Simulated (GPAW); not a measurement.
**CdS (Greenockite): dielectric function**

Wanted: the dielectric function of CdS (Greenockite), with cost.

Method: PBE and many-body steps on it, plane waves, in GPAW 26.7.0.

Most raw output is cut from this account.

The database entry behind the starting cell differs from later determinations by our own check (about 0.35 % long), so it need not match the best structure at ambient conditions.

### Step 1. The structure

Symmetry: P6_3mc, No. 186, hexagonal system. Conventional cell: a = 4.150 Å, b = 4.150 Å, c = 6.737 Å, α = 90.00°, β = 90.00°, γ = 120.00°. Cd has 4 S at 2.53 to 2.54 Å nearest. Nearest to S lie 4 Cd at 2.53 to 2.54 Å. Farther neighbours and most contacts between anions are not listed.

As a file:

```xyz
4
Lattice="4.1500 0.0000 0.0000 -2.0750 3.5940 0.0000 0.0000 0.0000 6.7370" Properties=species:S:1:pos:R:3 pbc="T T T"
Cd    0.0000    2.3960    0.0000
Cd    2.0750    1.1980    3.3685
S     0.0000    2.3960    2.5264
S     2.0750    1.1980    5.8949
```

The cell and positions come from the Crystallography Open Database and are kept as given unless a step says otherwise.

### Step 2. Empty states on the mesh, 9×9×4 mesh, 133 bands

This step: GPAW 26.7.0; DFT, PBE, plane waves, PAW.

The sums over transitions need many empty states on a uniform mesh; this step solves for them.

Contents of run.py:

```python
import json
import numpy as np
from gpaw.mpi import world
from gpaw import GPAW

calc = GPAW('gs.gpw').fixed_density(kpts={'size': (9, 9, 4), 'gamma': True},
    nbands=155,
    convergence={'bands': 133},
    txt='nscf.txt')
calc.write('full.gpw', mode='all')
res = {}
kpts = calc.get_ibz_k_points()
res['kpts'] = kpts
res['eigenvalues'] = [calc.get_eigenvalues(kpt=k) for k in range(len(kpts))]
res['n_electrons'] = calc.get_number_of_electrons()

if world.rank == 0:
    with open('result.json', 'w') as f:
        json.dump(res, f, default=lambda x: x.tolist())
```

Started as:

```sh
$ mpirun -n 4 gpaw python run.py
```

Run time: 2.8 min. Hardware: 4 MPI ranks of Arm Neoverse V1, shared host; peak memory 1 GiB; 11 min of CPU time.

This step gave:

```
gap                                                           : 1.178 eV
k of the valence top                                          : 0, 0, 0
k of the conduction bottom                                    : 0, 0, 0
least direct gap                                              : 1.178 eV
k points computed                                             : 43
lowest point of the top converged band, above the valence top : 56.2771 eV
```

On this mesh the gap is 1.178 eV.

### Step 3. RPA response

The response function is computed on a frequency grid, with local fields up to the given cutoff.

This step: linear response, RPA, on PBE, plane waves, PAW.

Contents of run.py:

```python
import json
import numpy as np
from gpaw.mpi import world
from gpaw.response.df import DielectricFunction

df = DielectricFunction('full.gpw',
    ecut=50,
    nbands=133,
    eta=0.2,
    frequencies={'type': 'nonlinear', 'domega0': 0.05, 'omega2': 10.0},
    intraband=False,
    txt='df.txt')
res = {'optical': {}, 'eels': []}
for d in 'xz':
    y0, y = df.get_dielectric_function(direction=d, xc='RPA', filename=None)
    res['optical'][d] = [y0.real, y0.imag, y.real, y.imag]
res['w'] = df.get_frequencies()
for q_c in [[0.1111111111, 0, 0], [0.2222222222, 0, 0], [0.4444444444, 0, 0], [0.7777777778, 0, 0], [1.2222222222, 0, 0]]:
    res['eels'].append(df.get_eels_spectrum(q_c=q_c, xc='RPA', filename=None))

if world.rank == 0:
    with open('result.json', 'w') as f:
        json.dump(res, f, default=lambda x: x.tolist())
```

Started as:

```sh
$ mpirun -n 4 gpaw python run.py
```

Elapsed: 2.8 min, on 4 MPI ranks; peak memory 1.6 GiB; 11 min of CPU time.

Numbers from this step:

```
ε at zero frequency           : 5.916
the same without local fields : 6.534
```

The static value is 5.92.

The ε₂ has structure finer than the step of the table below, so its rows give means over 2 eV, whole bins alone (the curve runs from 0 to 39.8 eV). Peaks (eV: height): xx, no local fields 6.6: 8.05; xx, local fields 5.0: 5.56, 6.6: 5.41, 8.0: 5.02; zz, no local fields 2.0: 2.60, 5.4: 8.18, 6.6: 8.25, 7.8: 6.99; zz, local fields 2.0: 2.61, 5.4: 7.55, 6.8: 5.69, 8.0: 5.28.

RPA, broadening 0.2 eV. ε₂ against photon energy; means over each step:

```csv
photon energy (eV),"xx, no local fields","xx, local fields","zz, no local fields","zz, local fields"
2,1.47,1.44,1.57,1.55
4,4.48,4.07,4.68,4.24
6,6.53,4.90,6.55,4.96
8,5.22,4.13,5.15,4.24
10,2.12,2.06,2.13,2.03
12,1.21,1.26,1.19,1.18
14,0.884,0.855,0.929,0.962
16,0.588,0.601,0.561,0.593
18,0.421,0.502,0.390,0.455
20,0.368,0.443,0.383,0.451
22,0.275,0.366,0.273,0.363
24,0.207,0.304,0.203,0.302
26,0.177,0.282,0.181,0.275
28,0.160,0.223,0.149,0.200
30,0.149,0.187,0.151,0.187
32,0.133,0.146,0.132,0.138
34,0.150,0.125,0.156,0.133
36,0.144,0.130,0.145,0.129
38,0.111,0.107,0.107,0.103
```

Optical limit, local fields. The loss function by energy loss; read off at these points:

| energy loss (eV) | xx | zz |
| --- | --- | --- |
| 0.0 | 0 | 0 |
| 1.0 | 0.0198 | 0.0164 |
| 2.0 | 0.0427 | 0.0670 |
| 3.0 | 0.0544 | 0.0553 |
| 4.0 | 0.0754 | 0.0628 |
| 5.0 | 0.128 | 0.112 |
| 6.0 | 0.163 | 0.214 |
| 7.0 | 0.214 | 0.197 |
| 8.0 | 0.199 | 0.189 |
| 9.0 | 0.360 | 0.354 |
| 10.0 | 0.443 | 0.431 |
| 11.0 | 0.630 | 0.700 |
| 12.0 | 0.748 | 0.737 |
| 13.0 | 1.07 | 1.09 |
| 13.4 | 1.18 | 1.04 |
| 14.0 | 1.06 | 0.913 |
| 15.0 | 1.32 | 1.30 |
| 15.4 | 1.49 | 1.51 |
| 15.6 | 1.41 | 1.61 |
| 16.0 | 1.28 | 1.46 |
| 17.0 | 1.24 | 1.40 |
| 18.0 | 1.14 | 1.12 |
| 19.0 | 0.987 | 0.924 |
| 20.0 | 0.966 | 0.957 |
| 21.0 | 0.890 | 0.979 |
| 22.0 | 0.845 | 0.756 |
| 23.0 | 0.710 | 0.808 |
| 24.0 | 0.662 | 0.630 |
| 25.0 | 0.572 | 0.605 |
| 26.0 | 0.578 | 0.581 |
| 27.0 | 0.507 | 0.504 |
| 28.0 | 0.449 | 0.373 |
| 29.0 | 0.405 | 0.400 |
| 30.0 | 0.354 | 0.338 |
| 31.0 | 0.333 | 0.325 |
| 32.0 | 0.260 | 0.238 |
| 33.0 | 0.212 | 0.208 |
| 34.0 | 0.197 | 0.207 |
| 35.0 | 0.210 | 0.230 |
| 36.0 | 0.202 | 0.190 |
| 37.0 | 0.195 | 0.196 |
| 38.0 | 0.165 | 0.160 |
| 39.0 | 0.140 | 0.127 |

RPA, local fields; q along the first reciprocal vector. -Im 1/eps(q) against energy loss; read off at these points:

```
energy loss (eV)  q = 0.194 1/A  q = 0.388 1/A  q = 0.777 1/A  q = 1.360 1/A  q = 2.137 1/A
            0.00              0              0              0              0              0
            2.50         0.0394         0.0238        0.00567        0.00606        0.00313
            5.00          0.116          0.114         0.0721         0.0595         0.0305
            7.50          0.201          0.191          0.171          0.116         0.0623
           10.00          0.459          0.442          0.368          0.218         0.0770
           12.50          0.882          0.812          0.524          0.258          0.118
           13.40           1.08          0.946          0.564          0.258          0.122
           15.00           1.14          0.984          0.628          0.299          0.130
           15.40           1.26           1.08          0.673          0.311          0.140
           16.60           1.12           1.14          0.959          0.405          0.171
           17.50          0.973           1.04          0.937          0.464          0.193
           18.00          0.984           1.02          0.973          0.531          0.204
           20.00          0.883          0.923          0.952          0.626          0.237
           22.50          0.732          0.752          0.805          0.699          0.276
           25.00          0.562          0.566          0.610          0.658          0.313
           27.50          0.466          0.434          0.434          0.546          0.339
           30.00          0.375          0.371          0.352          0.459          0.415
           32.50          0.259          0.265          0.273          0.330          0.361
           35.00          0.261          0.273          0.294          0.316          0.341
           37.50          0.247          0.256          0.278          0.283          0.313
```

### Step 4. ALDA response

This step: linear response, ALDA, on PBE, plane waves, PAW.

Contents of run.py:

```python
import json
import numpy as np
from gpaw.mpi import world
from gpaw.response.df import DielectricFunction

df = DielectricFunction('full.gpw',
    ecut=50,
    nbands=133,
    eta=0.2,
    frequencies={'type': 'nonlinear', 'domega0': 0.05, 'omega2': 10.0},
    intraband=False,
    txt='df.txt')
res = {'optical': {}, 'eels': []}
for d in 'xz':
    y0, y = df.get_dielectric_function(direction=d, xc='ALDA', filename=None)
    res['optical'][d] = [y0.real, y0.imag, y.real, y.imag]
res['w'] = df.get_frequencies()
for q_c in [[0.4444444444, 0, 0]]:
    res['eels'].append(df.get_eels_spectrum(q_c=q_c, xc='ALDA', filename=None))

if world.rank == 0:
    with open('result.json', 'w') as f:
        json.dump(res, f, default=lambda x: x.tolist())
```

Started as:

```sh
$ mpirun -n 4 gpaw python run.py
```

The job ended after 56 s (4 MPI ranks; peak memory 1.9 GiB; 3.7 min of CPU time).

This step gave:

| Item | Value |
| --- | --- |
| ε at zero frequency | 6.193 |
| the same without local fields | 6.534 |

The static value is 6.19.

The ε₂ has structure finer than the step of the table below, so its rows give means over 2.5 eV, whole bins alone (the curve runs from 0 to 39.8 eV). Peaks (eV: height): xx, no local fields 6.60: 8.05; xx, local fields 4.80: 5.95, 6.60: 5.62, 8.00: 5.16; zz, no local fields 2.00: 2.60, 5.40: 8.18, 6.60: 8.25, 7.80: 6.99; zz, local fields 2.00: 2.74, 5.40: 7.54, 6.80: 6.02, 7.80: 5.52.

ALDA, broadening 0.2 eV. The ε₂ by photon energy; means over each step:

```
photon energy (eV)  xx, no local fields  xx, local fields  zz, no local fields  zz, local fields
               2.5                 1.96              2.08                 1.98              2.07
               5.0                 5.69              5.14                 5.92              5.44
               7.5                 6.11              4.67                 6.06              4.77
              10.0                 2.15              2.13                 2.14              2.09
              12.5                 1.08              1.11                 1.09              1.08
              15.0                0.757             0.743                0.755             0.793
              17.5                0.446             0.519                0.418             0.474
              20.0                0.365             0.448                0.376             0.450
              22.5                0.260             0.351                0.257             0.346
              25.0                0.187             0.278                0.188             0.273
              27.5                0.162             0.212                0.154             0.194
              30.0                0.150             0.170                0.152             0.167
              32.5                0.133             0.124                0.135             0.123
              35.0                0.153             0.131                0.156             0.135
              37.5                0.120             0.114                0.118             0.113
```

### Step 5. RPA response, local-field cutoff (9×9×4 mesh, 133 bands, screening to 5 eV, broadening 0.2 eV)

This step: linear response, RPA, on PBE, plane waves, PAW.

run.py: that of step 4 with these lines changed.

```diff
@@ -6,3 +6,3 @@
 df = DielectricFunction('full.gpw',
-    ecut=50,
+    ecut=5,
     nbands=133,
@@ -14,3 +14,3 @@
 for d in 'xz':
-    y0, y = df.get_dielectric_function(direction=d, xc='ALDA', filename=None)
+    y0, y = df.get_dielectric_function(direction=d, xc='RPA', filename=None)
     res['optical'][d] = [y0.real, y0.imag, y.real, y.imag]
@@ -18,3 +18,3 @@
 for q_c in [[0.4444444444, 0, 0]]:
-    res['eels'].append(df.get_eels_spectrum(q_c=q_c, xc='ALDA', filename=None))
+    res['eels'].append(df.get_eels_spectrum(q_c=q_c, xc='RPA', filename=None))
```

Started as:

```sh
$ mpirun -n 4 gpaw python run.py
```

Run time: 46 s. Hardware: 4 MPI ranks; peak memory 1.2 GiB; 3 min of CPU time.

Numbers from this step:

```yaml
eps_at_zero_frequency: 6.534
the_same_without_local_fields: 6.534
```

The static value is 6.53.

The ε₂ has structure finer than the step of the table below, so its rows give means over 2 eV, whole bins alone (the curve runs from 0 to 39.8 eV). Peaks (eV: height): xx, no local fields 6.6: 8.05; xx, local fields 6.6: 8.05; zz, no local fields 2.0: 2.60, 5.4: 8.18, 6.6: 8.25, 7.8: 6.99; zz, local fields 2.0: 2.60, 5.4: 8.18, 6.6: 8.25, 7.8: 6.99.

RPA, broadening 0.2 eV. The ε₂ by photon energy; means over each step:

```csv
photon energy (eV),"xx, no local fields","xx, local fields","zz, no local fields","zz, local fields"
2,1.47,1.47,1.57,1.57
4,4.48,4.48,4.68,4.68
6,6.53,6.53,6.55,6.55
8,5.22,5.22,5.15,5.15
10,2.12,2.12,2.13,2.13
12,1.21,1.21,1.19,1.19
14,0.884,0.884,0.929,0.929
16,0.588,0.588,0.561,0.561
18,0.421,0.421,0.390,0.390
20,0.368,0.368,0.383,0.383
22,0.275,0.275,0.273,0.273
24,0.207,0.207,0.203,0.203
26,0.177,0.177,0.181,0.181
28,0.160,0.160,0.149,0.149
30,0.149,0.149,0.151,0.151
32,0.133,0.133,0.132,0.132
34,0.150,0.150,0.156,0.156
36,0.144,0.144,0.145,0.145
38,0.111,0.111,0.107,0.107
```

### Step 6. RPA response, fewer bands (9×9×4 mesh, 23 bands, screening to 50 eV, broadening 0.2 eV)

run.py: that of step 5 with these lines changed.

```diff
@@ -6,4 +6,4 @@
 df = DielectricFunction('full.gpw',
-    ecut=5,
-    nbands=133,
+    ecut=50,
+    nbands=23,
     eta=0.2,
@@ -17,3 +17,3 @@
 res['w'] = df.get_frequencies()
-for q_c in [[0.4444444444, 0, 0]]:
+for q_c in []:
     res['eels'].append(df.get_eels_spectrum(q_c=q_c, xc='RPA', filename=None))
```

Started as:

```sh
$ mpirun -n 4 gpaw python run.py
```

Run time: 5.2 s. Hardware: 4 MPI ranks; peak memory 1.2 GiB; 20 s of CPU time.

Numbers from this step:

```yaml
eps_at_zero_frequency: 5.425
the_same_without_local_fields: 5.768
```

### Step 7. RPA response, scissors (9×9×4 mesh, 133 bands, screening to 50 eV, broadening 0.2 eV)

run.py: that of step 6 with these lines changed.

```diff
@@ -7,3 +7,3 @@
     ecut=50,
-    nbands=23,
+    nbands=133,
     eta=0.2,
@@ -11,2 +11,3 @@
     intraband=False,
+    eshift=0.5,
     txt='df.txt')
```

Started as:

```sh
$ mpirun -n 4 gpaw python run.py
```

It took 20 s on 4 MPI ranks; peak memory 1.6 GiB; 81 s of CPU time.

Numbers from this step:

* ε at zero frequency: 5.391
* the same without local fields: 5.949

The static value is 5.39.

### Step 8. RPA response, unknown integration mode (9×9×4 mesh, 133 bands, screening to 30 eV, broadening 0.2 eV)

run.py: that of step 7 with these lines changed.

```diff
@@ -6,3 +6,3 @@
 df = DielectricFunction('full.gpw',
-    ecut=50,
+    ecut=30,
     nbands=133,
@@ -11,3 +11,3 @@
     intraband=False,
-    eshift=0.5,
+    integrationmode='gaussian',
     txt='df.txt')
```

Started as:

```sh
$ mpirun -n 4 gpaw python run.py
```

Wall time 12 s (4 MPI ranks); peak memory 0.61 GiB.

The run stopped with an error after 12 s.

The program's words: ValueError: Integration mode "gaussian" not implemented.

The fault put into this input: unknown integration mode.

### Step 9. The runs together

Times are wall times on 4 MPI ranks of Arm Neoverse V1, shared host, good to a factor of about two.

```
                                                                                           run  ε(0)  without local fields     time
                                                                                  RPA response  5.92                  6.53  2.8 min
                                                                                 ALDA response  6.19                  6.53     56 s
RPA response, local-field cutoff (9×9×4 mesh, 133 bands, screening to 5 eV, broadening 0.2 eV)  6.53                  6.53     46 s
       RPA response, fewer bands (9×9×4 mesh, 23 bands, screening to 50 eV, broadening 0.2 eV)  5.42                  5.77    5.2 s
         RPA response, scissors (9×9×4 mesh, 133 bands, screening to 50 eV, broadening 0.2 eV)  5.39                  5.95     20 s
```

### Step 10. Summary of results

| Quantity | Value |
| --- | --- |
| RPA response | ε(0) 5.92 |
| ALDA response | ε(0) 6.19 |
| RPA response, local-field cutoff (9×9×4 mesh, 133 bands, screening to 5 eV, broadening 0.2 eV) | ε(0) 6.53 |
| RPA response, fewer bands (9×9×4 mesh, 23 bands, screening to 50 eV, broadening 0.2 eV) | ε(0) 5.42 |
| RPA response, scissors (9×9×4 mesh, 133 bands, screening to 50 eV, broadening 0.2 eV) | ε(0) 5.39 |

In the optical limit the electronic ε(0) is 5.92, against 6.53 without local fields. ALDA response: ε(0) = 6.19. RPA response, local-field cutoff (9×9×4 mesh, 133 bands, screening to 5 eV, broadening 0.2 eV): ε(0) = 6.53. RPA response, fewer bands (9×9×4 mesh, 23 bands, screening to 50 eV, broadening 0.2 eV): ε(0) = 5.42. RPA response, scissors (9×9×4 mesh, 133 bands, screening to 50 eV, broadening 0.2 eV): ε(0) = 5.39. ε(0) converges slowly with a Γ-centred mesh, and this one is not shown settled. Unless a shift is named, the levels are those of the density functional, and only a kernel with a long-range part can bind an exciton.

[Paths, hosts, dates, memory and timing lines, banners, echoed tables and standing remarks are left out of the program output.]

[Logs are printed without paths, hosts, clocks, repeated set-up lines and the standing remarks that a program may print on its own settings, such as how far it seeks lower states.]

[Runs of the session that timed out or met a known fault of the program may be left out.]

[Hosts, paths, dates, database ids (printed as entryN), source tags and the programs' standing remarks are cut or masked in the printed files.]
